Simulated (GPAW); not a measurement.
## TlBiS2 (R-3m): G0W0 on several meshes in GPAW

Aim: the GW shift of TlBiS2 (R-3m) against the k mesh.

Program: GPAW 26.7.0. Level of theory: LDA and many-body steps on it, plane waves. Results are calculated unless marked as measured.

## 1. The starting structure

It takes space group R-3m (No. 166, trigonal). The conventional cell has a = 4.104 Å, b = 4.104 Å, c = 21.872 Å, α = 90.00°, β = 90.00°, γ = 120.00°. Nearest to Tl lie 6 S at 3.16 Å. Bi has 6 S at 2.83 Å nearest. Nearest to S lie 3 Bi at 2.83 Å and 3 Tl at 3.16 Å. Farther neighbours and most contacts between anions are not listed.

Coordinates:

```cif
data_structure
_symmetry_space_group_name_H-M 'P 1'
_symmetry_Int_Tables_number 1
_cell_length_a 7.6661
_cell_length_b 7.6661
_cell_length_c 7.6661
_cell_angle_alpha 31.053
_cell_angle_beta 31.053
_cell_angle_gamma 31.053
_cell_volume 106.35
loop_
_atom_site_label
_atom_site_type_symbol
_atom_site_fract_x
_atom_site_fract_y
_atom_site_fract_z
_atom_site_occupancy
Tl1 Tl 0.50000 0.50000 0.50000 1
Bi2 Bi 0.00000 0.00000 0.00000 1
S3 S 0.26240 0.26240 0.26240 1
S4 S 0.73760 0.73760 0.73760 1
```

The cell and positions come from the Crystallography Open Database and are kept as given unless a step says otherwise. Spin-orbit coupling is left out unless a step names it.

## 2. Empty states on the mesh, 4×4×4 mesh, 182 bands

This step: GPAW 26.7.0; DFT, LDA, plane waves, PAW.

The sums over transitions need many empty states on a uniform mesh; this step solves for them.

File run.py:

```python
import json
import numpy as np
from gpaw.mpi import world
from gpaw import GPAW

calc = GPAW('gs.gpw').fixed_density(kpts={'size': (4, 4, 4), 'gamma': True},
    parallel={'domain': 1, 'band': 1},
    txt='nscf.txt')
calc.diagonalize_full_hamiltonian(nbands=182)
calc.write('full.gpw', mode='all')
res = {}
kpts = calc.get_ibz_k_points()
res['kpts'] = kpts
res['eigenvalues'] = [calc.get_eigenvalues(kpt=k) for k in range(len(kpts))]
res['n_electrons'] = calc.get_number_of_electrons()

if world.rank == 0:
    with open('result.json', 'w') as f:
        json.dump(res, f, default=lambda x: x.tolist())
```

Launch:

```console
$ mpirun -n 4 gpaw python run.py
```

Numbers of over 12 decimals in the logs are rounded to 6 here.

The log of the run:

```text
Diagonalizing LCAO Hamiltonian
Converting LCAO to pw mode
convergence criteria:
- Maximum integral of absolute [eigenst]ate change: 4e-08 eV^2 / valence electron
maximum number of iterations: 100

SCF iterations
|iter     |     time |      energy | eigst |  dens |
|iter:   1|  |             | +0.22 |       |
|iter:   2|  |             | -0.83 |       |
|iter:   3|  |             | -2.35 |       |
[...]
|iter:   7|  |             | -6.72 |       |
|iter:   8|  |             | -7.24 |       |
|iter:   9|  |             | -7.98c|       |
SCF steps: 9
  __  _  _
 | _ |_)|_||  |
 |__||  | ||/\| - 26.7.0

Input parameters:
  mode=PW(ecut=450.000000),
  convergence={'density': 1e-06, 'bands': -3},
  gpts=array([40, 40, 40]),
  kpts=MonkhorstPack(size=(4, 4, 4), gamma=True),
  maxiter=100,
  nbands=28,
  occupations=Occupations(name='fermi-dirac', width=0.001, fixmagmom=False),
  parallel={'domain': 1, 'band': 1},
  xc=XC(name='LDA')
Matrix size: 2317x2317
# Writing to full.gpw (mode='all')
  [... matrices ...]

timing:  # [seconds]
  Total: 40.580  # ━━━━━━━━━━━━━━━━━━━━━━━━━━━━━━━━━━━━━━━━━━━━━━━━━━━━━━━━━━
```

Run time: 55 s. Hardware: 4 MPI ranks of AMD EPYC 7R43, shared host; peak memory 2.7 GiB.

Numbers from this step:

```yaml
gap: 0.1919 eV
k_of_the_valence_top: 0, 0, 0
k_of_the_conduction_bottom: 0, 0, 0
least_direct_gap: 0.1919 eV
k_points_computed: 13
lowest_point_of_the_top_converged_band_above_the_valence_top: 67.1075 eV
```

On this mesh the gap is 0.192 eV.

## 3. 4×4×4

Now the one-shot GW correction: screening in the RPA, then the self-energy of the levels asked for.

This step: G0W0 on LDA, plane waves, PAW.

File run.py:

```python
import json
import numpy as np
from gpaw.mpi import world
from gpaw.response.g0w0 import G0W0

gw = G0W0('full.gpw',
    filename='gw',
    kpts=[0],
    bands=(18, 22),
    ecut=48,
    nbands=80,
    integrate_gamma='WS',
    ppa=True)
gw.calculate()
res = {mode: {k: v for k, v in r.items() if k != 'sigma_eskwn'}
       for mode, r in gw.all_results.items()}

if world.rank == 0:
    with open('result.json', 'w') as f:
        json.dump(res, f, default=lambda x: x.tolist())
```

Launch:

```console
$ mpirun -n 4 gpaw python run.py
```

The log of the run:

```text
Using integrator: PointIntegrator
FrequencyGridDescriptor(from 0.000+0.000j to 0.000+27.211j eV, 2 points)
Nonperiodic BCs:  [False False False]
Using integrator: PointIntegrator
FrequencyGridDescriptor(from 0.000+0.000j to 0.000+27.211j eV, 2 points)
Nonperiodic BCs:  [False False False]
  ___  _ _ _
 |   || | | |
 | | || | | |
 |__ ||_____|
 |___|

BZ k-points: Symmetries present (total): 12

  [... matrices ...]
64 k-points: 4 x 4 x 4 Monkhorst-Pack grid + [1/8,1/8,1/8]
13 k-points in the irreducible part of the Brillouin zone
       k-points in crystal coordinates                weights
   0:     0.00000000    0.00000000    0.00000000          1/64
   1:     0.25000000    0.00000000   -0.25000000          6/64
   2:     0.25000000    0.00000000    0.00000000          6/64
   3:     0.25000000    0.25000000   -0.25000000          6/64
   4:     0.25000000    0.25000000    0.00000000          6/64
   5:     0.25000000    0.25000000    0.25000000          2/64
   6:     0.50000000    0.00000000    0.00000000          3/64
   7:     0.50000000    0.25000000   -0.25000000          6/64
   8:     0.50000000    0.25000000    0.00000000         12/64
   9:     0.50000000    0.25000000    0.25000000          6/64
          ...
  12:     0.50000000    0.50000000    0.50000000          1/64

Distributing spins, k-points and bands (1 x 1 x 4) over 4 processes
Number of blocks: 1

Quasi particle states:
k-points (IBZ indices): [0]
Band range: (18, 22)
  [... matrices ...]
Computational parameters:
Plane wave cut-off: 48 eV
Number of bands: 80
Coulomb cutoff: None
Broadening: 0.1 eV

fxc modes: GW
Kernel: RPA
Using Godby-Needs plasmon-pole approximation:
  Fitting energy: i*E0, E0 = 1.000 Hartree
Summing all q:

Calculating screened Coulomb potential
No Coulomb truncation
FrequencyGridDescriptor(from 0.000+0.000j to 0.000+27.211j eV, 2 points)
Removing empty qpoint cache files...

Calculating chi0 body with:
    Ground state adapter containing:
    Number of spins: 1
    Number of kpoints: 64
    Number of irreducible kpoints: 13
    Number of completely occupied states: 20
    Number of partially occupied states: 20
    Occupied states memory: 19.53125 M / cpu

    Linear response parametrization:
    q_c: [0.0, 0.0, 0.0]
    Number of frequency points: 2
    Planewave cutoff: 48.0
    Number of bands: 80
    Number of planewaves: 87
    Broadening (eta): 1e-06
    comm.size: 4
    kncomm.size: 4
    blockcomm.size: 1

    Memory estimate of potentially large arrays:
        chi0_wGG: 0.230988 M / cpu
Integrating chi0 body.

Symmetries of q_c:
    Direct symmetries (Uq -> q): 12
    Indirect symmetries (TUq -> q): 0
In total 12 allowed symmetries.

  [... matrices ...]
13 groups of equivalent kpoints. 79.6875% reduction.

Integral kind: response function
Integrating chi0 head and wings.

Symmetries of q_c:
    Direct symmetries (Uq -> q): 12
    Indirect symmetries (TUq -> q): 0
In total 12 allowed symmetries.

  [... matrices ...]
13 groups of equivalent kpoints. 79.6875% reduction.

Integral kind: response function wings

Calculating chi0 body with:
    Ground state adapter containing:
    Number of spins: 1
    Number of kpoints: 64
    Number of irreducible kpoints: 13
    Number of completely occupied states: 20
    Number of partially occupied states: 20
    Occupied states memory: 19.53125 M / cpu

    Linear response parametrization:
[... the further q-points ...]

Results:
f:      Occupation numbers
eps:     KS-eigenvalues [eV]
vxc:     KS vxc [eV]
exx:     Exact exchange [eV]
sigma:   Self-energies [eV]
dsigma:  Self-energy derivatives
Z:       Renormalization factors
qp:      QP-energies [eV]

k-point 0 (0): (0.000, 0.000, 0.000)                GW
band       f     eps     vxc     exx   sigma  dsigma       Z      qp
                                                                   GW
  18   1.000   3.784 -15.379 -17.785   2.688  -0.315   0.761   3.999
  19   1.000   5.429 -16.386 -16.870   1.264  -0.279   0.782   6.038
  20   0.000   5.621 -12.633  -9.247  -2.554  -0.245   0.803   6.290
  21   0.000   7.225 -13.691  -9.710  -2.835  -0.254   0.798   8.139
```

It took 2.5 min on 4 MPI ranks; peak memory 2.9 GiB; 10 min of CPU time.

This step gave:

| Property | Result |
| --- | --- |
| G0W0 gap on the points computed | 0.2514 eV |
| least direct G0W0 gap on the computed points | 0.2514 eV |
| Z at the valence top | 0.7819 |
| Z at the conduction bottom | 0.8034 |
| starting gap on the mesh | 0.1919 eV |
| k of the valence top | 0, 0, 0 |
| k of the conduction bottom | 0, 0, 0 |

The gap on the mesh goes from 0.19 eV to 0.25 eV, a correction of +0.06 eV.

## 4. Empty states on the mesh, 2×2×2 mesh, 90 bands

This step: DFT, LDA, plane waves, PAW.

File run.py:

```python
import json
import numpy as np
from gpaw.mpi import world
from gpaw import GPAW

calc = GPAW('gs.gpw').fixed_density(kpts={'size': (2, 2, 2), 'gamma': True},
    nbands=105,
    convergence={'bands': 90},
    txt='nscf.txt')
calc.write('full.gpw', mode='all')
res = {}
kpts = calc.get_ibz_k_points()
res['kpts'] = kpts
res['eigenvalues'] = [calc.get_eigenvalues(kpt=k) for k in range(len(kpts))]
res['n_electrons'] = calc.get_number_of_electrons()

if world.rank == 0:
    with open('result.json', 'w') as f:
        json.dump(res, f, default=lambda x: x.tolist())
```

Launch:

```console
$ mpirun -n 4 gpaw python run.py
```

The log of the run:

```text
Diagonalizing LCAO Hamiltonian
Converting LCAO to pw mode
convergence criteria:
- Maximum integral of absolute [eigenst]ate change: 4e-08 eV^2 / valence electron
maximum number of iterations: 100

SCF iterations
|iter     |     time |      energy | eigst |  dens |
|iter:   1|  |             | +3.68 |       |
|iter:   2|  |             | +2.45 |       |
|iter:   3|  |             | +1.36 |       |
[...]
|iter:  11|  |             | -6.66 |       |
|iter:  12|  |             | -7.36 |       |
|iter:  13|  |             | -7.86c|       |
SCF steps: 13
  __  _  _
 | _ |_)|_||  |
 |__||  | ||/\| - 26.7.0

Input parameters:
  mode=PW(ecut=450.000000),
  convergence={'bands': 90},
  gpts=array([40, 40, 40]),
  kpts=MonkhorstPack(size=(2, 2, 2), gamma=True),
  maxiter=100,
  nbands=105,
  occupations=Occupations(name='fermi-dirac', width=0.001, fixmagmom=False),
  parallel={},
  xc=XC(name='LDA')
# Writing to full.gpw (mode='all')
  [... matrices ...]

timing:  # [seconds]
  Total: 0.113  # ━━━━━━━━━━━━━━━━━━━━━━━━━━━━━━━━━━━━━━━━━━━━━━━━━━━━━━━━━━━
```

The job ended after 17 s (4 MPI ranks; peak memory 1.1 GiB).

This step gave:

```
gap                                                           : 0.1919 eV
k of the valence top                                          : 0, 0, 0
k of the conduction bottom                                    : 0, 0, 0
least direct gap                                              : 0.1919 eV
k points computed                                             : 4
lowest point of the top converged band, above the valence top : 36.51 eV
```

On this mesh the gap is 0.192 eV.

## 5. 2×2×2

This step: G0W0 on LDA, plane waves, PAW.

File run.py:

```python
import json
import numpy as np
from gpaw.mpi import world
from gpaw.response.g0w0 import G0W0

gw = G0W0('full.gpw',
    filename='gw',
    kpts=[0],
    bands=(18, 22),
    ecut=48,
    nbands=80,
    integrate_gamma='WS',
    ppa=True)
gw.calculate()
res = {mode: {k: v for k, v in r.items() if k != 'sigma_eskwn'}
       for mode, r in gw.all_results.items()}

if world.rank == 0:
    with open('result.json', 'w') as f:
        json.dump(res, f, default=lambda x: x.tolist())
```

Launch:

```console
$ mpirun -n 4 gpaw python run.py
```

The log of the run:

```text
Using integrator: PointIntegrator
FrequencyGridDescriptor(from 0.000+0.000j to 0.000+27.211j eV, 2 points)
Nonperiodic BCs:  [False False False]
Using integrator: PointIntegrator
FrequencyGridDescriptor(from 0.000+0.000j to 0.000+27.211j eV, 2 points)
Nonperiodic BCs:  [False False False]
  ___  _ _ _
 |   || | | |
 | | || | | |
 |__ ||_____|
 |___|

BZ k-points: Symmetries present (total): 12

  [... matrices ...]
8 k-points: 2 x 2 x 2 Monkhorst-Pack grid + [1/4,1/4,1/4]
4 k-points in the irreducible part of the Brillouin zone
       k-points in crystal coordinates                weights
   0:     0.00000000    0.00000000    0.00000000          1/8
   1:     0.50000000    0.00000000    0.00000000          3/8
   2:     0.50000000    0.50000000    0.00000000          3/8
   3:     0.50000000    0.50000000    0.50000000          1/8

Distributing spins, k-points and bands (1 x 1 x 4) over 4 processes
Number of blocks: 1

Quasi particle states:
k-points (IBZ indices): [0]
Band range: (18, 22)
  [... matrices ...]
Computational parameters:
Plane wave cut-off: 48 eV
Number of bands: 80
Coulomb cutoff: None
Broadening: 0.1 eV

fxc modes: GW
Kernel: RPA
Using Godby-Needs plasmon-pole approximation:
  Fitting energy: i*E0, E0 = 1.000 Hartree
Summing all q:

Calculating screened Coulomb potential
No Coulomb truncation
FrequencyGridDescriptor(from 0.000+0.000j to 0.000+27.211j eV, 2 points)
Removing empty qpoint cache files...

Calculating chi0 body with:
    Ground state adapter containing:
    Number of spins: 1
    Number of kpoints: 8
    Number of irreducible kpoints: 4
    Number of completely occupied states: 20
    Number of partially occupied states: 20
    Occupied states memory: 19.53125 M / cpu

    Linear response parametrization:
    q_c: [0.0, 0.0, 0.0]
    Number of frequency points: 2
    Planewave cutoff: 48.0
    Number of bands: 80
    Number of planewaves: 87
    Broadening (eta): 1e-06
    comm.size: 4
    kncomm.size: 4
    blockcomm.size: 1

    Memory estimate of potentially large arrays:
        chi0_wGG: 0.230988 M / cpu
Integrating chi0 body.

Symmetries of q_c:
    Direct symmetries (Uq -> q): 12
    Indirect symmetries (TUq -> q): 0
In total 12 allowed symmetries.

  [... matrices ...]
4 groups of equivalent kpoints. 50.0% reduction.

Integral kind: response function
Integrating chi0 head and wings.

Symmetries of q_c:
    Direct symmetries (Uq -> q): 12
    Indirect symmetries (TUq -> q): 0
In total 12 allowed symmetries.

  [... matrices ...]
4 groups of equivalent kpoints. 50.0% reduction.

Integral kind: response function wings

Calculating chi0 body with:
    Ground state adapter containing:
    Number of spins: 1
    Number of kpoints: 8
    Number of irreducible kpoints: 4
    Number of completely occupied states: 20
    Number of partially occupied states: 20
    Occupied states memory: 19.53125 M / cpu

    Linear response parametrization:
[... the further q-points ...]

Results:
f:      Occupation numbers
eps:     KS-eigenvalues [eV]
vxc:     KS vxc [eV]
exx:     Exact exchange [eV]
sigma:   Self-energies [eV]
dsigma:  Self-energy derivatives
Z:       Renormalization factors
qp:      QP-energies [eV]

k-point 0 (0): (0.000, 0.000, 0.000)                GW
band       f     eps     vxc     exx   sigma  dsigma       Z      qp
                                                                   GW
  18   1.000   3.784 -15.379 -18.293   3.134  -0.291   0.775   3.954
  19   1.000   5.429 -16.386 -17.382   1.761  -0.283   0.779   6.025
  20   0.000   5.621 -12.633  -8.761  -3.078  -0.254   0.798   6.255
  21   0.000   7.225 -13.691  -9.330  -3.251  -0.264   0.791   8.103
```

The job ended after 21 s (4 MPI ranks; peak memory 1.8 GiB; 74 s of CPU time).

This step gave:

```
G0W0 gap on the points computed              : 0.2300 eV
least direct G0W0 gap on the computed points : 0.2300 eV
Z at the valence top                         : 0.7792
Z at the conduction bottom                   : 0.7976
starting gap on the mesh                     : 0.1919 eV
k of the valence top                         : 0, 0, 0
k of the conduction bottom                   : 0, 0, 0
```

Against G0W0 in GPAW (4×4×4 mesh, 80 bands, screening to 48 eV, Godby-Needs plasmon pole), the gap moves by −0.021 eV.

## 6. The runs together

Times are wall times on 4 MPI ranks of AMD EPYC 7R43, shared host, good to a factor of about two.

```csv
run,mesh,bands,screening cutoff (eV),DFT gap (eV),gap on the mesh (eV),direct (eV),time
4×4×4,4×4×4,80,48,0.192,0.251,0.251,2.5 min
2×2×2,2×2×2,80,48,0.192,0.230,0.230,21 s
```

## 7. Outcome

```yaml
4x4x4: 0.251 eV
2x2x2: 0.230 eV
known_limits: not at the basis limit; model gap, bands may invert with spin-orbit coupling; no spin-orbit coupling; coarse k mesh
```

What this shows: 2×2×2: −0.021 eV against 4×4×4. Bands and cutoff are finite, so the gap is not at the basis limit. The miss can reach some tenths of an eV and take either sign; the mesh is an error of its own. These stock PAW sets were not made for GW. In the G0W0 runs levels were corrected at 1 k point alone, so a gap called «on the mesh» is the least over those, and an edge elsewhere would be missed. Where an edge is built on 6p states of lead, bismuth or thallium, scalar-relativistic gaps usually stand too wide, by a few tenths to over one eV. With atoms this heavy and so narrow a gap, spin-orbit coupling can invert the bands. These scalar-relativistic gaps are then model values, not to be set against experiment, and a spin-orbit change taken from DFT can't simply be added.

[Paths, hosts, dates, memory and timing lines, banners, echoed tables and standing remarks are left out of the program output.]

[Logs are printed without paths, hosts, clocks, repeated set-up lines and the standing remarks that a program may print on its own settings, such as how far it seeks lower states.]

[Runs of the session that timed out or met a known fault of the program may be left out.]

[Hosts, paths, dates, database ids (printed as entryN), source tags and the programs' standing remarks are cut or masked in the printed files.]
